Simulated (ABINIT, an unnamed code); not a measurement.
# Do two plane-wave codes agree on BN (Qingsongite)?, part 2 of 2

Aim: repeat a many-body step on BN (Qingsongite) in a second program.

ABINIT 10.8.3 and the unnamed code; PBE and many-body steps on it, plane waves. Known limits of the many-body steps: not at the basis limit.

So far. Step 3 (Screening, 8×8×8 mesh, 91 bands, screening to 283 eV): Local fields lower ε∞ by 8 %. Step 4 (ABINIT, norm-conserving, Godby-Needs plasmon pole): The gap on the mesh goes from 4.53 eV to 6.05 eV, a correction of +1.52 eV.

## (6) ABINIT, norm-conserving, contour deformation

This step: G0W0 on PBE, plane waves, norm-conserving pseudopotentials.

File run.abi:

```
acell 3*1.0 Angstrom
rprim 
  -0.000000000000 1.807500000000 1.807500000000
  1.807500000000 0.000000000000 1.807500000000
  1.807500000000 1.807500000000 -0.000000000000
ntypat 2
znucl 5 7
natom 2
typat 1 2
xred 
  0.000000000000 0.000000000000 0.000000000000
  0.250000000000 0.250000000000 0.250000000000
pp_dirpath "pseudos"
pseudos "B.upf, N.upf"
ecut 36
ngkpt 8 8 8
nshiftk 1
shiftk 0 0 0
kptopt 1
chksymbreak 0
istwfk *1
occopt 1
irdwfk 1
optdriver 4
nband 91
gwcalctyp 2
ecutsigx 36
symsigma 1
nkptgw 2
kptgw 
  0.0000000000 0.0000000000 0.0000000000
  0.5000000000 0.5000000000 0.0000000000
bdgw 
  2 7
  3 6
ecuteps 10.4
irdscr 1
indata_prefix "in"
outdata_prefix "out"
tmpdata_prefix "tmp"
```

Run with:

```console
$ OMP_NUM_THREADS=1 mpirun -n 4 abinit run.abi > log
```

Numbers of over 12 decimals in the logs are rounded to 6 here.

Log:

```text
.Version 10.8.3 of ABINIT. v10.8.2 released Aug 2026.

 Symmetries : space group F-4 3 m (#216); Bravais cF (face-center cubic)
[... echo of the input left out ...]
== DATASET  1 ==================================================================
-   mpi_nproc: 4, omp_nthreads: 1 (-1 if OMP is not activated)

--- !DatasetInfo
iteration_state: {dtset: 1, }
dimensions: {natom: 2, nkpt: 29, mband: 91, nsppol: 1, nspinor: 1, nspden: 1, mpw: 869, }
cutoff_energies: {ecut:  36.0, pawecutdg:  -1.0, }
electrons: {nelect:   8.00000000E+00, charge:   0.00000000E+00, occopt:   1.00000000E+00, tsmear:   1.00000000E-02, }

 SIGMA: Calculation of the GW corrections

 Based on a program developped by R.W. Godby, V. Olevano, G. Onida, and L. Reining.
 Incorporated in ABINIT by V. Olevano, G.-M. Rignanese, and M. Torrent.
.Using double precision arithmetic ; gwpc =  8

[... cell and pseudopotentials left out ...]
--------------------------------------------------------------------------------

 ==== K-mesh for the wavefunctions ====
 Number of points in the irreducible wedge :    29
[... list of points left out ...]
 Together with 24 symmetry operations and time-reversal symmetry
 yields   512 points in the full Brillouin Zone.

 ==== Q-mesh for screening function ====
 Number of points in the irreducible wedge :    29
[... list of points left out ...]
 Together with 24 symmetry operations and time-reversal symmetry
 yields   512 points in the full Brillouin Zone.

 vcoul_init : cutoff-mode = AUXILIARY_FUNCTION
 q-points for optical limit:   1
     1)      0.000010    0.000020    0.000030
 setmesh: FFT mesh size selected  =    25x   25x   25
          total number of points  =        15625

 Number of electrons calculated from density =    8.0000; Expected =    8.0000
[...]
number of omega for Sigma on real axis              0
 max omega for Sigma on real axis  [eV]           0.00
 zcut for avoiding poles [eV]                     0.10

 EPSILON^-1 parameters (SCR file):
 dimension of the eps^-1 matrix on file            137
 dimension of the eps^-1 matrix used               137
 number of plane-waves for wavefunctions           869
 number of bands                                    91
 number of q-points in IBZ                          29
 number of frequencies                              24
 number of real frequencies                         16
 number of imag frequencies                          8

 matrix elements of self-energy operator (all in [eV])

 Perturbative Calculation

--- !SelfEnergy_ee
iteration_state: {dtset: 1, }
kpoint     : [   0.000,    0.000,    0.000, ]
spin       : 1
KS_gap     :    8.878
QP_gap     :   11.025
Delta_QP_KS:    2.147
data: !SigmaeeData |
     Band     E0 <VxcDFT>   SigX SigC(E0)      Z dSigC/dE  Sig(E)    E-E0       E
        2   8.220 -18.520 -22.080   2.319   0.823  -0.216 -19.541  -1.021   7.199
        2   0.000   0.000   0.000   0.000   0.000   0.000   0.000   0.000   0.000
        3   8.220 -18.520 -22.080   2.319   0.823  -0.216 -19.541  -1.021   7.199
[...]
--- !SelfEnergy_ee
iteration_state: {dtset: 1, }
kpoint     : [   0.500,    0.500,    0.000, ]
spin       : 1
KS_gap     :    9.442
QP_gap     :   11.435
Delta_QP_KS:    1.993
data: !SigmaeeData |
     Band     E0 <VxcDFT>   SigX SigC(E0)      Z dSigC/dE  Sig(E)    E-E0       E
[...]
6  17.562 -12.696  -6.779  -5.122   0.845  -0.183 -12.024   0.672  18.234
        6   0.000   0.000   0.000  -0.000   0.000   0.000  -0.000  -0.000  -0.000

== END DATASET(S) ==============================================================
================================================================================

 -outvars: echo values of variables after computation  --------
           etotal      0.0000000000E+00
            nband          91
             nkpt          29
          spgroup         216
 [... the other variables as echoed above ...]

 Calculation completed.
```

This step gave:

* G0W0 gap on the points computed: 6.123 eV
* starting gap on the mesh: 4.535 eV
* k of the valence top: 0, 0, 0
* k of the conduction bottom: 0.5, 0.5, 0
* Z at the valence top: 0.823
* Z at the conduction bottom: 0.851
* least direct G0W0 gap on the computed points: 11.03 eV

Against G0W0 in ABINIT (8×8×8 mesh, 91 bands, screening to 283 eV, Godby-Needs plasmon pole), the gap moves by +0.073 eV.

## (7) the unnamed code, norm-conserving, Godby-Needs plasmon pole

This step: unnamed code; G0W0 on PBE, plane waves, norm-conserving pseudopotentials.

G0W0 replaces the xc potential by the self-energy, built once from these orbitals. Only a window of levels is corrected, while the sums run over the empty bands that the input names.

File input.yaml:

```yaml
crystal:
  lattice:
    - [0.0, 1.8075, 1.8075]
    - [1.8075, 0.0, 1.8075]
    - [1.8075, 1.8075, 0.0]
  atoms:
    - { symbol: B, position: [0.0, 0.0, 0.0] }
    - { symbol: "N", position: [0.25, 0.25, 0.25] }
kpoints:
  mp_grid: { grid: [8, 8, 8] }
hamiltonian:
  xc: pbe
  pseudopotentials: { kind: nc, accuracy: standard }
scf:
  occupations: { method: fixed }
gw:
  n_empty_bands: 87
  ecut_chi: 283.0
  qp_bands: [v2, c2]
  qp_kpoints: [[0.0, 0.0, 0.0], [0.5, 0.5, 0.0]]
  screening: { model: godby_needs }
  pair_densities: pseudo
  plasmon_pole_fit_frequency: 30.5612
basis:
  ecutwfc: 979.61
```

Run with:

```console
$ dft run input.yaml --threads 4 --pin off --max-ram 14745MiB --backend cpu --events-out ev --progress --plain --runs-dir out
```

Log:

```text
Warning: basis.ecutwfc = 979.61 eV is below the records' recommended 1142.878222 eV, and the density's cutoff is lower with it unless basis.ecutrho_ratio is high enough to keep the records' density cutoff: compare with a run at a higher cutoff
Engine: dft, aarch64-unknown-linux-gnu
Pseudopotentials: kind: nc
Pseudopotential: B, nc, valence charge 3, recommended cutoff 1034.032677 eV (normal), B.nc.paw (PseudoDojo's, or run here from an input of PseudoDojo's; its table is named by hamiltonian.pseudopotentials.accuracy)
Pseudopotential: N, nc, valence charge 5, recommended cutoff 1142.878222 eV (normal), N.nc.paw (PseudoDojo's, or run here from an input of PseudoDojo's; its table is named by hamiltonian.pseudopotentials.accuracy)
Functional definition: PBE
  parameter kappa = 0.804
  parameter beta = 0.066725
  exchange = pbe_x(kappa = kappa, mu = beta*pi^2/3)
  correlation = pbe_c(beta = beta)
Crystal: 2 atoms, lattice volume = 11.810 Å³
Basis set: ecut = 979.61 eV, 869 PW (Γ)
Bands: 8, of which v1, the nominal top of the filled ones, is band 4 counted from 1 (3 counted from 0)
Symmetry: 24 space group operations
Space group: F-43m (ITA 216), of the structure as read, at distance tolerance 2.3e-5 Å
k-points: 29 of 512 (time reversal used)
Non-local potential: B, projectors of the file, l = 0: 2, l = 1: 2
Non-local potential: N, projectors of the file, l = 0: 2, l = 1: 2
Initial density: superposition of atomic densities (chi_scale 0.1, normalization cell, long waves kept (reshape's long-wave potential 0.00 eV rms))
Initial wavefunctions: pseudopotential atomic-orbital guess
Functional: x = pbe(κ = 0.804, μ = 0.219515), c = pbe(β = 0.066725)
SCF iter   1: F=—  HF=-365.362857 eV  |F-HF|=—  |Δ(HF+E_count)|=         —  Δρ=1.49e-1  dr2=2.11e0  ethr=3.10e-3  ⟨swp⟩=5.1  Hψ=1516  notcnv=0  defer=47
preconditioner: auto → none  [insulator: Δε(μ)=5.796 eV  Ē_g=20.377 eV  n_scr=0 (ndim 8)  ℏωp=30.6 eV  f_vac=0.000  ε∞_Penn≈3.2]
SCF iter   2: F=—  HF=-364.755460 eV  |F-HF|=—  |Δ(HF+E_count)|=   6.07e-1  Δρ=6.03e-2  dr2=2.43e-1  ethr=3.10e-3  ⟨swp⟩=2.2  Hψ=664  notcnv=0  defer=44
SCF iter   3: F=—  HF=-364.704533 eV  |F-HF|=—  |Δ(HF+E_count)|=   5.09e-2  Δρ=2.20e-2  dr2=3.57e-2  ethr=3.04e-3  ⟨swp⟩=2.3  Hψ=318  notcnv=0  defer=50
SCF iter   4: F=—  HF=-364.700278 eV  |F-HF|=—  |Δ(HF+E_count)|=   4.25e-3  Δρ=2.78e-3  dr2=3.34e-4  ethr=4.47e-4  ⟨swp⟩=3.2  Hψ=418  notcnv=0  defer=52
SCF iter   5: F=—  HF=-364.700425 eV  |F-HF|=—  |Δ(HF+E_count)|=   1.47e-4  Δρ=2.31e-4  dr2=3.30e-6  ethr=4.17e-6  ⟨swp⟩=3.0  Hψ=408  notcnv=0  defer=52
SCF iter   6: F=-364.700425 eV  HF=-364.700425 eV  |F-HF|=2.02e-8  |Δ(HF+E_count)|=   4.54e-7  Δρ=2.38e-5  dr2=1.49e-8  ethr=1.25e-9  ⟨swp⟩=3.3  Hψ=1253  notcnv=0
SCF 1 converged in 6 iterations: F = -364.700425 eV  dr2 = 1.49e-8
NSCF: frozen V_eff on 29 k-points
G₀W₀ screening: q 1/29
[... further progress lines ...]
SCF converged after 6 iterations
Free energy (F): -364.700425 eV
Harris-Foulkes:  -364.700425 eV  (|F-HF|=2.02e-8)
Internal energy: -364.700425 eV  (E = F + TS)
E sigma→0 (E₀):  -364.700425 eV
Fermi energy:    11.156219 eV
--- Per-component energies (eV) ---
  E_band       = 26.324684
  E_kinetic    = 256.124787
  E_local      = -163.192002  (includes V_loc(G=0)·N_el)
  E_nonlocal   = -29.039453
  E_hartree    = 48.759093
  E_xc         = -118.968200
  E_vxc        = -135.087427  (∫ρ·V_xc dr)
  E_ewald      = -358.384650
  E_smearing   = -0.000000  (= −TS)
  E_closure    = 0.000000  (closes the sum)
  Σ components = -364.700425   (vs F -364.700425, Δ=0.00e0)
--- Band table (eV; the first three rows and the last of 29) ---
  k-point 0: bands = ["-9.0542", "11.1562", "11.1562", "11.1562", "20.0342", "20.0342", "20.0342", "21.5221"]
  k-point 1: bands = ["-8.6752", "9.2877", "10.7766", "10.7766", "20.3973", "20.6029", "20.6029", "22.7016"]
  k-point 2: bands = ["-7.5750", "5.6892", "10.0279", "10.0279", "20.8578", "21.5527", "21.5527", "24.7291"]
  k-point 28: bands = ["-3.1530", "3.5783", "4.1977", "4.6564", "20.8040", "24.5034", "25.7651", "25.8475"]
--- G₀W₀: ω_p = 30.5612 eV, 512 q-points, 87 empty bands' worth ---
  eigenvalues of the whole cell's RPA ε∞ on this k-mesh (on a slab, of 1 + 4πα/V) = 4.3108, 4.3108, 4.3108; static W/v taken at q = 0 is 0.231976
  GN-PPA: 1458076/8370111 pairs with Re ω̃² < 0 across q-mesh
  bands read: the sum over 91 bands ends inside a degenerate multiplet in 1 slot, whose members it reads at an even weight; the widest, k=2: bands 91 to 92 (counted from 1) at 1/2 each
    ik  band        ε_KS         Σx   Σc(E_QP)       V_xc       Z   E_QP_lin       E_QP  E_QP is
     0     3     11.1562   -22.1017     2.5946   -18.5195  0.8261    10.1655    10.1686  root
     0     4     11.1562   -22.1017     2.5946   -18.5195  0.8261    10.1655    10.1686  root
     0     5     20.0342    -7.1520    -5.4803   -13.7783  0.8413    21.1848    21.1801  root
     0     6     20.0342    -7.1520    -5.4803   -13.7783  0.8413    21.1848    21.1801  root
    20     3      6.2489   -21.6791     3.7594   -16.4961  0.8159     4.8166     4.8254  root
    20     4      6.2489   -21.6791     3.7594   -16.4961  0.8159     4.8166     4.8254  root
    20     5     15.6908    -7.3943    -4.6038   -12.5700  0.8535    16.2637    16.2627  root
    20     6     20.4976    -6.7790    -5.2316   -12.6960  0.8495    21.1846    21.1830  root
```

It took 17 s on 4 threads; peak memory 0.58 GiB.

The column dr2 measures how far the density is from self-consistency, as an energy; F and HF (Harris–Foulkes) agree once it is small.

This step gave:

| Item | Value |
| --- | --- |
| G0W0 gap on the points computed | 6.094 eV |
| starting gap on the mesh | 4.535 eV |
| Z at the valence top | 0.8261 |
| Z at the conduction bottom | 0.8535 |
| k of the valence top | 0, 0, 0 |
| k of the conduction bottom | 0, -0.5, -0.5 |
| gap by the linearised equation | 6.098 eV |

Against G0W0 in ABINIT (8×8×8 mesh, 91 bands, screening to 283 eV, Godby-Needs plasmon pole), the gap moves by +0.044 eV.

## (8) the unnamed code, PAW, contour deformation

This step: G0W0 on PBE, plane waves, PAW.

input.yaml, the sections that differ from step 7:

```yaml
hamiltonian:
  xc: pbe
gw:
  n_empty_bands: 87
  ecut_chi: 283.0
  qp_bands: [v2, c2]
  qp_kpoints: [[0.0, 0.0, 0.0], [0.5, 0.5, 0.0]]
  screening: { model: contour_deformation }
# crystal, kpoints, scf: as in step 7
# basis: removed
```

Log:

```text
[...]
Crystal: 2 atoms, lattice volume = 11.810 Å³
Basis set: ecut = 420 eV, 259 PW (Γ)
Bands: 8, of which v1, the nominal top of the filled ones, is band 4 counted from 1 (3 counted from 0)
Symmetry: 24 space group operations
[...]
k-points: 29 of 512 (time reversal used)
[...]
SCF iter   1: F=—  HF=-542.274447 eV  |F-HF|=—  |Δ(HF+E_count)|=         —  Δρ=1.56e-3  dr2=1.48e-4  ethr=1.77e-3  ⟨swp⟩=3.8  Hψ=1323  notcnv=0  defer=44
[...]
SCF iter   6: F=-542.274617 eV  HF=-542.274617 eV  |F-HF|=9.66e-12  |Δ(HF+E_count)|=   4.60e-9  Δρ=7.43e-7  dr2=2.90e-11  ethr=1.99e-11  ⟨swp⟩=3.1  Hψ=1101  notcnv=0
SCF 1 converged in 6 iterations: F = -542.274617 eV  dr2 = 2.90e-11
[...]
NSCF: frozen V_eff on 29 k-points
G₀W₀ screening: q 1/29
[... further progress lines ...]
SCF converged after 6 iterations
Free energy (F): -542.274617 eV
[...]
Internal energy: -542.274617 eV  (E = F + TS)
E sigma→0 (E₀):  -542.274617 eV
Fermi energy:    11.179790 eV
[...]
--- Band table (eV; the first three rows and the last of 29) ---
[...]
--- G₀W₀: contour deformation, 6 samples at zero and on the imaginary axis and 1 off it, 512 q-points, 87 empty bands' worth ---
[...]
0     3     11.1798   -22.8531     2.4624   -19.2871  0.8241    10.0713    10.0762  root
     0     4     11.1798   -22.8531     2.4624   -19.2871  0.8241    10.0713    10.0762  root
     0     5     20.0105    -7.9538    -5.5486   -14.6792  0.8383    21.1938    21.1873  root
     0     6     20.0105    -7.9538    -5.5486   -14.6792  0.8383    21.1938    21.1873  root
    20     3      6.2755   -22.2397     3.6709   -17.0910  0.8084     4.7831     4.7977  root
    20     4      6.2755   -22.2397     3.6709   -17.0910  0.8084     4.7831     4.7977  root
    20     5     15.6514    -8.0432    -4.6542   -13.2835  0.8526    16.2387    16.2375  root
    20     6     20.4255    -7.9353    -5.2557   -13.9321  0.8477    21.1691    21.1666  root
```

The job ended after 18 s (4 threads; peak memory 0.29 GiB).

Numbers from this step:

- G0W0 gap on the points computed: 6.161 eV
- starting gap on the mesh: 4.472 eV
- Z at the valence top: 0.8241
- Z at the conduction bottom: 0.8526
- k of the valence top: 0, 0, 0
- k of the conduction bottom: 0, -0.5, -0.5
- gap by the linearised equation: 6.167 eV

Against G0W0 in ABINIT (8×8×8 mesh, 91 bands, screening to 283 eV, contour deformation), the gap moves by +0.038 eV.

## (9) the unnamed code, norm-conserving, contour deformation

This step: G0W0 on PBE, plane waves, norm-conserving pseudopotentials.

input.yaml, as its differences from that of step 8:

```diff
@@ -12,2 +12,3 @@
   xc: pbe
+  pseudopotentials: { kind: nc, accuracy: standard }
 scf:
@@ -20 +21,4 @@
   screening: { model: contour_deformation }
+  pair_densities: pseudo
+basis:
+  ecutwfc: 979.61
```

Log:

```text
[...]
Crystal: 2 atoms, lattice volume = 11.810 Å³
Basis set: ecut = 979.61 eV, 869 PW (Γ)
Bands: 8, of which v1, the nominal top of the filled ones, is band 4 counted from 1 (3 counted from 0)
Symmetry: 24 space group operations
[...]
k-points: 29 of 512 (time reversal used)
[...]
0     5     20.0342    -7.1520    -5.5505   -13.7783  0.8378    21.1153    21.1099  root
     0     6     20.0342    -7.1520    -5.5505   -13.7783  0.8378    21.1153    21.1099  root
    20     3      6.2489   -21.6791     3.6766   -16.4961  0.8083     4.7275     4.7426  root
    20     4      6.2489   -21.6791     3.6766   -16.4961  0.8083     4.7275     4.7426  root
    20     5     15.6908    -7.3943    -4.6530   -12.5700  0.8521    16.2145    16.2135  root
    20     6     20.4976    -6.7790    -5.2890   -12.6960  0.8464    21.1273    21.1256  root
[key lines of the parts left out:]
SCF converged after 6 iterations
Free energy (F): -364.700425 eV
Fermi energy:    11.156219 eV
```

Run time: 24 s. Hardware: 4 threads; peak memory 0.36 GiB.

Numbers from this step:

```yaml
g0w0_gap_on_the_points_computed: 6.173 eV
starting_gap_on_the_mesh: 4.535 eV
k_of_the_valence_top: 0, 0, 0
k_of_the_conduction_bottom: 0, -0.5, -0.5
gap_by_the_linearised_equation: 6.179 eV
```

Against G0W0 in ABINIT (8×8×8 mesh, 91 bands, screening to 283 eV, contour deformation), the gap moves by +0.050 eV.

## (10) The runs together

Times are wall times on the hardware named with each run, good to a factor of about two. A run's time includes the screening step that it read.

```tsv
run	mesh	bands	screening cutoff (eV)	DFT gap (eV)	gap on the mesh (eV)	direct (eV)	ε∞ used	time
ABINIT, norm-conserving, Godby-Needs plasmon pole	8×8×8	91	283	4.535	6.050	10.963	4.31	-
ABINIT, norm-conserving, contour deformation	8×8×8	91	283	4.535	6.123	11.025	4.34	-
unnamed code, norm-conserving, Godby-Needs plasmon pole	8×8×8	91	283	4.535	6.094	-	4.31	17 s
unnamed code, PAW, contour deformation	8×8×8	91	283	4.472	6.161	-	4.37	18 s
unnamed code, norm-conserving, contour deformation	8×8×8	91	283	4.535	6.173	-	4.31	24 s
```

## (11) Results

| Property | Result |
| --- | --- |
| ABINIT, norm-conserving, Godby-Needs plasmon pole | 6.050 eV |
| ABINIT, norm-conserving, contour deformation | 6.123 eV |
| unnamed code, norm-conserving, Godby-Needs plasmon pole | 6.094 eV |
| unnamed code, PAW, contour deformation | 6.161 eV |
| unnamed code, norm-conserving, contour deformation | 6.173 eV |
| known limits | not at the basis limit |

unnamed code, norm-conserving, Godby-Needs plasmon pole lies +0.044 eV from ABINIT, norm-conserving, Godby-Needs plasmon pole; the starts differ by −0.0003 eV and the shifts by +0.044 eV. The unnamed code solves the quasiparticle equation for its root while ABINIT linearises it; linearised, the unnamed code gives 6.098 eV, +0.048 eV from ABINIT. The unnamed code, PAW, contour deformation lies +0.038 eV from ABINIT, norm-conserving, contour deformation; the starts differ by −0.063 eV and the shifts by +0.102 eV. The unnamed code solves the quasiparticle equation for its root while ABINIT linearises it; linearised, the unnamed code gives 6.167 eV, +0.044 eV from ABINIT. The unnamed code, norm-conserving, contour deformation lies +0.050 eV from ABINIT, norm-conserving, contour deformation; the starts differ by −0.0003 eV and the shifts by +0.050 eV. The unnamed code solves the quasiparticle equation for its root while ABINIT linearises it; linearised, the unnamed code gives 6.179 eV, +0.056 eV from ABINIT. Rows with PAW differ in potentials and in the treatment of core-valence exchange; only pairs with norm-conserving files and the same frequency model test the programs themselves. The unnamed code builds its density on the GW mesh itself and its time holds the whole chain; ABINIT read a density from a denser mesh. Bands and cutoff are finite, so the gap is not at the basis limit. The miss can reach some tenths of an eV and take either sign; the mesh is an error of its own. In the G0W0 runs levels were corrected at 2 k points alone, so a gap called «on the mesh» is the least over those, and an edge elsewhere would be missed.

[Paths, hosts, dates, memory and timing lines, banners, echoed tables and standing remarks are left out of the program output.]

[Logs are printed without paths, hosts, clocks, repeated set-up lines and the standing remarks that a program may print on its own settings, such as how far it seeks lower states.]

[Runs of the session that timed out or met a known fault of the program may be left out.]

[Hosts, paths, dates, database ids (printed as entryN), source tags and the programs' standing remarks are cut or masked in the printed files.]

[G0W0 gaps are taken among the corrected bands and points alone; a level outside them can change the order at an edge.]

[Where the unnamed code stands beside ABINIT at settings called matched, ABINIT's density can come from a denser mesh and the files from another edition; pairs whose starting gaps differed by over 0.03 eV were left out, so agreement reads better than it is.]
